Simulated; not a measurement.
# Cost against accuracy in the optics of BaTiO3

Aim: to see which settings the spectrum of BaTiO3 depends on, and what each costs. The cell comes from an older database entry, whose edges can differ from later determinations, mostly by under a per cent.

Method: DFT, PBE, plane-wave PAW, default files, scalar-relativistic, independent-particle optical response without local fields.

Report form: the programs' logs are mostly left out.

The database entry behind the starting cell differs from later determinations by our own check (c/a about 0.6 % short), so it need not match the best structure at ambient conditions.

## Step 1: Starting point

Symmetry: P4mm, No. 99, tetragonal system. The conventional cell has a = 4.000 Å, b = 4.000 Å, c = 4.018 Å, α = 90.00°, β = 90.00°, γ = 90.00°. Nearest to Ba lie 12 O at 2.79 to 2.88 Å. Nearest to Ti lie 6 O at 1.89 to 2.13 Å. O has 2 Ti at 2.00 Å and 4 Ba at 2.79 to 2.88 Å nearest. Nearest to O lie 2 Ti at 1.89 to 2.13 Å and 4 Ba at 2.83 Å. Farther neighbours and most contacts between anions are not listed.

## Step 2: Spectrum

The spectrum is a sum over vertical transitions between filled and empty bands at the fixed density, so many empty bands are needed.

File input.yaml:

```yaml
crystal:
  lattice:
    - [3.9998, 0.0, 0.0]
    - [0.0, 3.9998, 0.0]
    - [0.0, 0.0, 4.018]
  atoms:
    - { symbol: Ba, position: [0.0, 0.0, 0.0] }
    - { symbol: Ti, position: [0.5, 0.5, 0.49] }
    - { symbol: O, position: [0.0, 0.5, 0.517] }
    - { symbol: O, position: [0.5, 0.0, 0.517] }
    - { symbol: O, position: [0.5, 0.5, 0.019] }
kpoints:
  mp_grid: { grid: [6, 6, 6] }
scf:
  occupations: { method: fixed }
hamiltonian:
  xc: pbe
  pseudopotentials: { kind: paw }
output:
  optics:
    e_range: [0, 14]
    de: 0.05
    sigma: 0.1
    nscf_kmesh: { grid: [6, 6, 6] }
    bands: { spectra_wanted_up_to: 14 }
```

Started as:

```sh
dft run input.yaml --threads 4 --pin off --max-ram 8192MiB --backend cpu --events-out ev --progress --plain --runs-dir out
```

Run time: 26 s. Hardware: 4 threads of Intel Xeon 6975P-C (Granite Rapids), shared host; peak memory 1.1 GiB.

This step gave:

| Property | Result |
| --- | --- |
| electronic dielectric constant ε∞, mean over x, y and z (by symmetry where fewer were run) | 6.610 |
| absorption onset, first axis (α over 10⁴ cm⁻¹, or the direct gap if that lies higher) | 2.107 eV |
| main peak of Im epsilon, first axis | 4.114 eV |
| photocurrent from vertical transitions in a film 500 nm thick on a perfect mirror (two passes), AM1.5G, no front reflection, all carriers collected | 12.09 mA/cm² |
| least direct gap on the mesh | 2.088 eV |
| bands summed | 44 |
| spectra valid up to | 17.05 eV |
| program's estimate of the k-sum error in Im epsilon | 0.2 % |
| electrons in the f-sum | 22.09 |

Table of Im ε by photon energy; read off at these points:

```
photon energy (eV)  E ∥ x or y   E ∥ z
              1.50           0       0
              2.00      0.0383  1.1e-5
              2.50        2.16   0.748
              3.00        4.09    2.80
              3.50        6.15    5.73
              4.00        9.13    9.01
              4.10        9.79    10.2
              4.15        9.73    10.4
              4.50        6.35    7.80
              5.00        3.88    4.59
              5.50        2.83    3.28
              6.00        2.77    3.01
              6.50        3.87    4.23
              6.90        4.83    4.71
              7.00        4.68    4.94
              7.50        4.01    4.06
              8.00        3.74    4.00
              8.50        5.00    5.32
              8.75        5.29    5.36
              8.85        5.41    5.27
              9.00        5.02    5.12
              9.50        3.98    4.36
             10.00        4.70    4.48
             10.50        4.62    4.42
             11.00        3.69    3.70
             11.50        2.79    2.80
             12.00        2.67    2.79
             12.50        1.38    1.39
             13.00        1.17    1.17
```

## Step 3: Scissors of 0.4 eV

The gap is opened by hand; the transitions move up and the static response falls.

Edit input.yaml of step 2 so:

```diff
@@ -23,2 +23,3 @@
     sigma: 0.1
+    scissors: 0.4
     nscf_kmesh: { grid: [6, 6, 6] }
```

Run time: 29 s. Hardware: 4 threads; peak memory 1.1 GiB; 1.8 min of CPU time.

This step gave:

```
electronic dielectric constant ε∞, mean over x, y and z (by symmetry where fewer were run)                                                          : 6.239
absorption onset, first axis (α over 10⁴ cm⁻¹, or the direct gap if that lies higher)                                                               : 2.493 eV
main peak of Im epsilon, first axis                                                                                                                 : 4.514 eV
photocurrent from vertical transitions in a film 500 nm thick on a perfect mirror (two passes), AM1.5G, no front reflection, all carriers collected : 6.061 mA/cm²
least direct gap on the mesh                                                                                                                        : 2.488 eV
bands summed                                                                                                                                        : 43
spectra valid up to                                                                                                                                 : 17.02 eV
program's estimate of the k-sum error in Im epsilon                                                                                                 : 0.23 %
electrons in the f-sum                                                                                                                              : 21.42
```

The runs together, line E ∥ x or y. Table of Im ε, E ∥ x or y by photon energy; read off at these points:

```
photon energy (eV)  base run  scissors of 0.4 eV
              1.50         0                   0
              2.00    0.0383                   0
              2.50      2.16               0.255
              3.00      4.09                2.78
              3.50      6.15                4.17
              4.00      9.13                6.67
              4.10      9.79                7.06
              4.50      6.35                9.79
              5.00      3.88                4.77
              5.50      2.83                3.55
              6.00      2.77                2.84
              6.50      3.87                2.67
              6.90      4.83                3.87
              7.00      4.68                3.97
              7.50      4.01                4.39
              8.00      3.74                3.67
              8.50      5.00                4.02
              8.85      5.41                4.95
              9.00      5.02                4.99
              9.25      4.30                5.41
              9.50      3.98                4.81
             10.00      4.70                4.02
             10.50      4.62                4.64
             11.00      3.69                4.05
             11.50      2.79                3.49
             12.00      2.67                2.88
             12.50      1.38                2.27
             13.00      1.17                1.27
```

ε∞ goes from 6.61 to 6.24, the least direct gap goes from 2.09 to 2.49 eV, the onset goes from 2.11 to 2.49 eV and the main peak goes from 4.11 to 4.51 eV, at about the same cost.

## Step 4: Scissors of 0.8 eV

A scissors shift moves all empty bands up rigidly, as a cheap stand-in for the quasiparticle correction.

Edit input.yaml of step 3 so:

```diff
@@ -23,3 +23,3 @@
     sigma: 0.1
-    scissors: 0.4
+    scissors: 0.8
     nscf_kmesh: { grid: [6, 6, 6] }
```

It took 29 s on 4 threads; peak memory 1 GiB; 1.8 min of CPU time.

This step gave:

* electronic dielectric constant ε∞, mean over x, y and z (by symmetry where fewer were run): 5.924
* absorption onset, first axis (α over 10⁴ cm⁻¹, or the direct gap if that lies higher): 2.888 eV
* main peak of Im epsilon, first axis: 4.914 eV
* photocurrent from vertical transitions in a film 500 nm thick on a perfect mirror (two passes), AM1.5G, no front reflection, all carriers collected: 2.398 mA/cm²
* least direct gap on the mesh: 2.888 eV
* spectra valid up to: 17.42 eV

The runs together, line E ∥ x or y. The Im ε, E ∥ x or y by photon energy; read off at these points:

```
photon energy (eV)  base run  scissors of 0.8 eV
              1.50         0                   0
              2.00    0.0383                   0
              2.50      2.16                   0
              3.00      4.09               0.621
              3.50      6.15                3.25
              4.00      9.13                4.50
              4.10      9.79                5.06
              4.50      6.35                7.06
              4.90      4.04                9.79
              5.00      3.88                9.53
              5.50      2.83                4.35
              6.00      2.77                3.25
              6.50      3.87                2.82
              6.90      4.83                2.67
              7.00      4.68                2.59
              7.50      4.01                4.07
              8.00      3.74                4.24
              8.50      5.00                3.46
              8.85      5.41                3.88
              9.00      5.02                4.27
              9.50      3.98                5.15
              9.65      4.02                5.41
             10.00      4.70                4.50
             10.50      4.62                4.06
             11.00      3.69                4.53
             11.50      2.79                3.35
             12.00      2.67                3.17
             12.50      1.38                3.03
             13.00      1.17                1.97
```

ε∞ goes from 6.61 to 5.92, the least direct gap goes from 2.09 to 2.89 eV, the onset goes from 2.11 to 2.89 eV and the main peak goes from 4.11 to 4.91 eV, at about the same cost.

## Step 5: Scissors of 1.2 eV

Edit input.yaml of step 4 so:

```diff
@@ -23,3 +23,3 @@
     sigma: 0.1
-    scissors: 0.8
+    scissors: 1.2
     nscf_kmesh: { grid: [6, 6, 6] }
```

The job ended after 28 s (4 threads; peak memory 1 GiB; 1.7 min of CPU time).

Read-outs, printed or worked out from the files:

```
electronic dielectric constant ε∞, mean over x, y and z (by symmetry where fewer were run)                                                          : 5.652
absorption onset, first axis (α over 10⁴ cm⁻¹, or the direct gap if that lies higher)                                                               : 3.288 eV
main peak of Im epsilon, first axis                                                                                                                 : 5.314 eV
photocurrent from vertical transitions in a film 500 nm thick on a perfect mirror (two passes), AM1.5G, no front reflection, all carriers collected : 0.8190 mA/cm²
least direct gap on the mesh                                                                                                                        : 3.288 eV
bands summed                                                                                                                                        : 42
spectra valid up to                                                                                                                                 : 17.59 eV
program's estimate of the k-sum error in Im epsilon                                                                                                 : 0.24 %
electrons in the f-sum                                                                                                                              : 20.79
```

The runs together, line E ∥ x or y. Im ε, E ∥ x or y against photon energy; read off at these points:

```
photon energy (eV)  base run  scissors of 1.2 eV
              1.50         0                   0
              2.00    0.0383                   0
              2.50      2.16                   0
              3.00      4.09                   0
              3.50      6.15                1.07
              4.00      9.13                3.51
              4.10      9.79                3.87
              4.50      6.35                5.06
              5.00      3.88                7.48
              5.30      3.02                9.79
              5.50      2.83                9.38
              6.00      2.77                4.16
              6.50      3.87                3.02
              6.90      4.83                2.82
              7.00      4.68                2.79
              7.50      4.01                2.83
              8.00      3.74                4.50
              8.50      5.00                4.20
              8.85      5.41                3.54
              9.00      5.02                3.39
              9.50      3.98                4.50
             10.00      4.70                5.40
             10.50      4.62                4.13
             11.00      3.69                4.37
             11.50      2.79                4.47
             12.00      2.67                3.12
             12.50      1.38                2.99
             13.00      1.17                3.11
```

ε∞ goes from 6.61 to 5.65, the least direct gap goes from 2.09 to 3.29 eV, the onset goes from 2.11 to 3.29 eV and the main peak goes from 4.11 to 5.31 eV, at about the same cost.

## Step 6: Scissors of 1.6 eV

Edit input.yaml of step 5 so:

```diff
@@ -23,3 +23,3 @@
     sigma: 0.1
-    scissors: 1.2
+    scissors: 1.6
     nscf_kmesh: { grid: [6, 6, 6] }
```

Elapsed: 26 s, on 4 threads; peak memory 1 GiB.

Numbers from this step:

* electronic dielectric constant ε∞, mean over x, y and z (by symmetry where fewer were run): 5.414
* absorption onset, first axis (α over 10⁴ cm⁻¹, or the direct gap if that lies higher): 3.688 eV
* main peak of Im epsilon, first axis: 5.714 eV
* photocurrent from vertical transitions in a film 500 nm thick on a perfect mirror (two passes), AM1.5G, no front reflection, all carriers collected: 0.1847 mA/cm²
* least direct gap on the mesh: 3.688 eV
* bands summed: 41
* spectra valid up to: 17.51 eV
* program's estimate of the k-sum error in Im epsilon: 0.26 %
* electrons in the f-sum: 20.23

(Part 1 of 2 ends here.)

[Logs are printed without paths, hosts, clocks, repeated set-up lines and the standing remarks that a program may print on its own settings, such as how far it seeks lower states.]

[Hosts, paths, dates, database ids (printed as entryN), source tags and the programs' standing remarks are cut or masked in the printed files.]
